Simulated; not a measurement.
# ThGeO4 (I4_1/amd): As_O, q = −1

Aim: the structure, spin and electronic states of As_O in ThGeO4 (I4_1/amd) with charge −1. The model is a cell of 48 host atoms with 1 O taken out and 1 As put in.

Program: an electronic-structure code. Level of theory: plane-wave PAW DFT, PBEsol; relaxation and single points of a defect supercell at fixed charge in a uniform background. Results are calculated unless marked as measured.

Report form: the programs' logs are mostly left out.

## 1. Starting point

The cell holds 48 atoms: 8 Th, 8 Ge, 31 O and 1 As. Cell: a = 9.748 Å, b = 9.748 Å, c = 10.235 Å, α = 58.3°, β = 58.3°, γ = 63.3°. It derives from ThGeO4 (space group I4_1/amd). Nearest the centre at fractional (0.319, 0.502, 0.498): As30 at 0.00 Å, Ge15 at 1.76 Å, Th5 at 2.34 Å, Th2 at 2.48 Å, O19 at 2.64 Å, O41 at 2.74 Å, O34 at 2.99 Å, O47 at 2.99 Å. The cell carries charge −1.

Known beforehand: the electronic dielectric constant, (3.93, 3.93, 4.27), and the static one, (14.55, 14.55, 13.71), from a response run on this crystal (DFPT, PBEsol) at that run's own cell.

The cell's shortest repeat is 9.7 Å.

## 2. Geometry, PBEsol

Random displacements of about 0.05 Å break the site symmetry at the start, so that the relaxation can reach a distorted minimum if there is one. Forces are taken at the zone centre alone. The cell holds 1 electron more than the neutral one, with a uniform background that keeps it neutral on the whole.

Contents of qm1.relax/input.yaml:

```yaml
crystal:
  lattice:
    - [0.0, 7.23753662, 6.53044721]
    - [7.23753662, 0.0, 6.53044721]
    - [7.23753662, 7.23753662, 0.0]
  atoms:
    - { symbol: Th, position: [0.0, 0.0, 0.5] }
    - { symbol: Th, position: [0.25, 0.25, 0.75] }
    - { symbol: Th, position: [0.5, 0.5, 0.0] }
    - { symbol: Th, position: [0.75, 0.75, 0.25] }
    - { symbol: Th, position: [0.125, 0.625, 0.375] }
    - { symbol: Th, position: [0.375, 0.875, 0.625] }
    - { symbol: Th, position: [0.625, 0.125, 0.875] }
    - { symbol: Th, position: [0.875, 0.375, 0.125] }
    - { symbol: Ge, position: [0.125, 0.625, 0.875] }
    - { symbol: Ge, position: [0.375, 0.875, 0.125] }
    - { symbol: Ge, position: [0.625, 0.125, 0.375] }
    - { symbol: Ge, position: [0.875, 0.375, 0.625] }
    - { symbol: Ge, position: [0.0, 0.0, 0.0] }
    - { symbol: Ge, position: [0.25, 0.25, 0.25] }
    - { symbol: Ge, position: [0.5, 0.5, 0.5] }
    - { symbol: Ge, position: [0.75, 0.75, 0.75] }
    - { symbol: O, position: [0.00179468, 0.81917169, 0.18082831] }
    - { symbol: O, position: [0.25179468, 0.06917169, 0.43082831] }
    - { symbol: O, position: [0.50179468, 0.31917169, 0.68082831] }
    - { symbol: O, position: [0.75179468, 0.56917169, 0.93082831] }
    - { symbol: O, position: [0.12679468, 0.44417169, 0.87320532] }
    - { symbol: O, position: [0.37679468, 0.69417169, 0.12320532] }
    - { symbol: O, position: [0.62679468, 0.94417169, 0.37320532] }
    - { symbol: O, position: [0.87679468, 0.19417169, 0.62320532] }
    - { symbol: O, position: [0.19417169, 0.87679468, 0.30582831] }
    - { symbol: O, position: [0.44417169, 0.12679468, 0.55582831] }
    - { symbol: O, position: [0.69417169, 0.37679468, 0.80582831] }
    - { symbol: O, position: [0.94417169, 0.62679468, 0.05582831] }
    - { symbol: O, position: [0.06917169, 0.25179468, 0.24820532] }
    - { symbol: As, position: [0.31917169, 0.50179468, 0.49820532] }
    - { symbol: O, position: [0.56917169, 0.75179468, 0.74820532] }
    - { symbol: O, position: [0.81917169, 0.00179468, 0.99820532] }
    - { symbol: O, position: [0.24820532, 0.43082831, 0.25179468] }
    - { symbol: O, position: [0.49820532, 0.68082831, 0.50179468] }
    - { symbol: O, position: [0.74820532, 0.93082831, 0.75179468] }
    - { symbol: O, position: [0.99820532, 0.18082831, 0.00179468] }
    - { symbol: O, position: [0.12320532, 0.80582831, 0.69417169] }
    - { symbol: O, position: [0.37320532, 0.05582831, 0.94417169] }
    - { symbol: O, position: [0.62320532, 0.30582831, 0.19417169] }
    - { symbol: O, position: [0.87320532, 0.55582831, 0.44417169] }
    - { symbol: O, position: [0.05582831, 0.37320532, 0.62679468] }
    - { symbol: O, position: [0.30582831, 0.62320532, 0.87679468] }
    - { symbol: O, position: [0.55582831, 0.87320532, 0.12679468] }
    - { symbol: O, position: [0.80582831, 0.12320532, 0.37679468] }
    - { symbol: O, position: [0.18082831, 0.99820532, 0.81917169] }
    - { symbol: O, position: [0.43082831, 0.24820532, 0.06917169] }
    - { symbol: O, position: [0.68082831, 0.49820532, 0.31917169] }
    - { symbol: O, position: [0.93082831, 0.74820532, 0.56917169] }
  host:
    repeats: [1, 1, 1]
    atoms:
      - { symbol: Th, position: [0.0, 0.0, 0.5] }
      - { symbol: Th, position: [0.25, 0.25, 0.75] }
      # ... 46 more atoms of the perfect host
total_charge: -1
basis:
  ecutwfc: 420
  xc_grid: 2
hamiltonian:
  xc: pbesol
kpoints:
  mp_grid: { grid: [1, 1, 1] }
scf:
  occupations: { method: fixed }
  max_iter: 100
output:
  forces: true
  charged_corrections:
    epsilon: [3.93, 3.93, 4.27]
    static_epsilon: [14.55, 14.55, 13.71]
    defect_position: [0.319172, 0.501795, 0.498205]
relax:
  f_tol: 0.02
  max_steps: 80
  random_displacement: { amplitude: 0.05, seed: 6247 }
checkpoint:
  write: "../qm1.relax.run"
  compress: false
  write_wavefunctions: true
  write_every: 100000
```

Started as:

```bash
$ dft run input.yaml --threads 4 --pin off --max-ram 7536MiB --backend cpu --events-out ev --progress --plain --runs-dir out
```

Run time: 63 s. Hardware: 4 threads of Arm Neoverse V2, shared host; peak memory 0.97 GiB.

Step by step:

```csv
step,energy less that of the first step (eV),largest force component (eV/Å)
1,0.0000,16.4110
2,-5.1927,3.7385
3,-7.1442,0.9945
4,-7.5454,0.8236
5,-7.7436,0.6605
6,-7.8511,0.3391
7,-7.9853,0.4004
8,-8.1251,0.4036
9,-8.2638,0.2875
10,-8.3460,0.4330
11,-8.3528,0.4097
12,-8.3190,0.6035
13,-8.3889,0.4411
14,-8.4037,0.1240
15,-8.4092,0.0306
16,-8.4096,0.0151
```

Relaxation step 12 was tried and not accepted.

The atoms that moved most (Å, from the sites as typed, ahead of the random displacement, the mean shift of all atoms taken out):

```csv
atom,dx,dy,dz,length
As30,-1.283,-0.109,0.228,1.308
O47,0.000,0.572,0.277,0.635
O22,0.048,-0.503,0.041,0.507
O39,-0.496,0.032,0.047,0.499
O26,-0.083,0.399,-0.204,0.455
Ge15,-0.157,0.199,0.128,0.284
O33,0.070,-0.242,-0.080,0.265
O40,0.239,0.016,0.014,0.240
```

The largest force component ends at 0.0151 eV/Å, within the tolerance of 0.02 eV/Å. The energy fell by 8.41 eV, counted from the randomly displaced start.

Neighbours of As30 at the end:

```csv
atom,distance (Å)
Ge15,2.251
Ge11,2.680
Th5,2.841
O39,2.883
O33,2.885
O26,2.969
Th2,3.040
O22,3.054
```

## 3. Levels and charges at this geometry

The relaxed structure is kept and the sampling changed to a 2×2×2 shifted mesh. This run also reports how far each state near the gap is spread.

The sampling is now a 2×2×2 shifted mesh.

Contents of qm1.point/input.yaml:

```yaml
crystal:
  checkpoint: "../qm1.relax.run"
  host: checkpoint
total_charge: -1
basis:
  ecutwfc: 420
  xc_grid: 2
hamiltonian:
  xc: pbesol
kpoints:
  mp_grid: { grid: [2, 2, 2], shift: [0.5, 0.5, 0.5] }
scf:
  occupations: { method: fermi_dirac, width: 0.01 }
  max_iter: 100
output:
  forces: true
  eigenvalues: true
  charged_corrections:
    epsilon: [3.93, 3.93, 4.27]
    static_epsilon: [14.55, 14.55, 13.71]
    defect_position: [0.319172, 0.501795, 0.498205]
  eigenstates: { localisation: true }
  populations: true
  band_densities: [{ bands: [v1, v1] }, { bands: [c1, c1] }]
  write_density: true
  write_potential: true
  volumetric_format: npy
  elf: true
checkpoint:
  read: "../qm1.relax.run"
  write: "../qm1.point.run"
  compress: false
  write_wavefunctions: false
  write_every: 100000
```

The job ended after 59 s (4 threads; peak memory 3.4 GiB).

Under PBEsol at a 2×2×2 shifted mesh the largest force component on this structure is 0.10 eV/Å.

From eigenstates.tsv, first k-point; energies on the run's zero. The participation number counts the atoms that a state is spread over, of 48; bands count from 0.

```csv
spin,band,energy (eV),occupation,participation,largest share on,share
both,199,7.848,2.00,18.7,O39,0.12
both,200,7.945,2.00,19.7,O39,0.14
both,201,7.989,2.00,15.0,O23,0.18
both,202,8.679,2.00,8.5,As30,0.25
both,203,9.552,2.00,4.7,As30,0.41
both,204,9.773,2.00,3.6,As30,0.51
both,205,12.080,0.00,31.0,Ge11,0.10
both,206,12.632,0.00,24.2,Ge11,0.10
both,207,12.806,0.00,19.5,Th8,0.11
both,208,12.923,0.00,23.5,Th5,0.08
both,209,12.982,0.00,17.0,Th5,0.15
```

Under PBEsol at the first k-point of a 2×2×2 shifted mesh, the highest filled state is spread over 4 of 48 atoms, and the lowest empty one, 2.31 eV above it, is spread over 31 of 48 atoms.

Löwdin populations of the atoms near the centre, and their excess over far atoms of the same element, which can also hold differences between inequivalent host sites (the log counts sites from 0):

```csv
atom,distance from the centre (Å),electrons,excess
As30,1.32,15.372,-
Ge15,2.00,12.863,0.331
Th2,2.53,10.929,0.062
Th5,2.54,10.999,0.133
O19,2.71,6.599,-0.016
O41,2.74,6.635,0.019
O34,2.99,6.599,-0.016
O25,3.05,6.622,0.006
```

Smooth density of the highest filled band in the ac plane at fractional y = 0.502, through the centre, with atoms of Th and Ge and O within 0.45 Å of it.

Ten even steps from '_' (0.00 Å⁻³) to '@' (0.28 Å⁻³), each cell a mean:
```
______________________________________________________
______________________________________________________
______________________________________________________
______________________________________________________
______________________________________________________
______________________________________________________
______________________________________________________
______________________________________________________
______________________________________________________
______________________________________________________
______________________________________________________
______________....____________________________________
______________....____________________________________
______________________________________________________
____________________..::::::..________________________
__________________..--==**++::..____::--....__________
__________________..--##@@%%++::______::....__________
____________________::++####++::..____________________
______________________..------::..____________________
________________________........______________________
______________________________________________________
______________________________________________________
______________________________________________________
______________________________________________________
```
Columns run along a (9.7 Å), rows up along c (10.2 Å). Atoms in or near the plane, at fractional coordinates: Th at (0.49, 0.01), Ge at (0.53, 0.49), O at (0.12, 0.87), O at (0.74, 0.34).

Smooth density of the lowest empty band in the ac plane at fractional y = 0.502, through the centre, with atoms of Th and Ge and O within 0.45 Å of it.

Ten even steps from '_' (-0.04 × 1e-2 Å⁻³) to '@' (1.72 × 1e-2 Å⁻³), each cell a mean:
```
________..____________..--++##++::..__________________
__________________________..::++::____________________
____....______________________....____________________
____--##--____________________________________________
____..==--____________________________________________
______________________________________________________
__..................__________________________________
__..::--======----::..____________________....________
__..::==**##****++====::....____________........______
____..==**%%%%##****####++--::..________........______
______--++######****##@@%%++==::..____________________
______..--++****++==++####::__--::..__________....____
____......::--==--::::--==::__..::..__________::--..__
______::--......::..::............______________..____
________----..____..--::::..__________..______________
__________....______..::::::..________..::____________
______________________....::::..________..____________
________________________........______________________
____________..__________..........____________________
________________________..........__..________________
__________________........::::..______..____....______
____________________..--::++==..______________....____
____________________..==****++..______________________
____________________..++%%%%**--::..__________..______
```
Columns run along a (9.7 Å), rows up along c (10.2 Å). Atoms in or near the plane, at fractional coordinates: Th at (0.49, 0.01), Ge at (0.53, 0.49), O at (0.12, 0.87), O at (0.74, 0.34).

(Part 1 of 2 ends here.)

[Logs are printed without paths, hosts, clocks, repeated set-up lines and the standing remarks that a program may print on its own settings, such as how far it seeks lower states.]

[Hosts, paths, dates, database ids (printed as entryN), source tags and the programs' standing remarks are cut or masked in the printed files.]

[A defect's name tells the site on which it was built; relaxed atoms can leave that site.]

[For some hosts the program warned that the k-mesh of the response run may be too coarse for force constants and the static dielectric constant; such warnings are not shown here.]
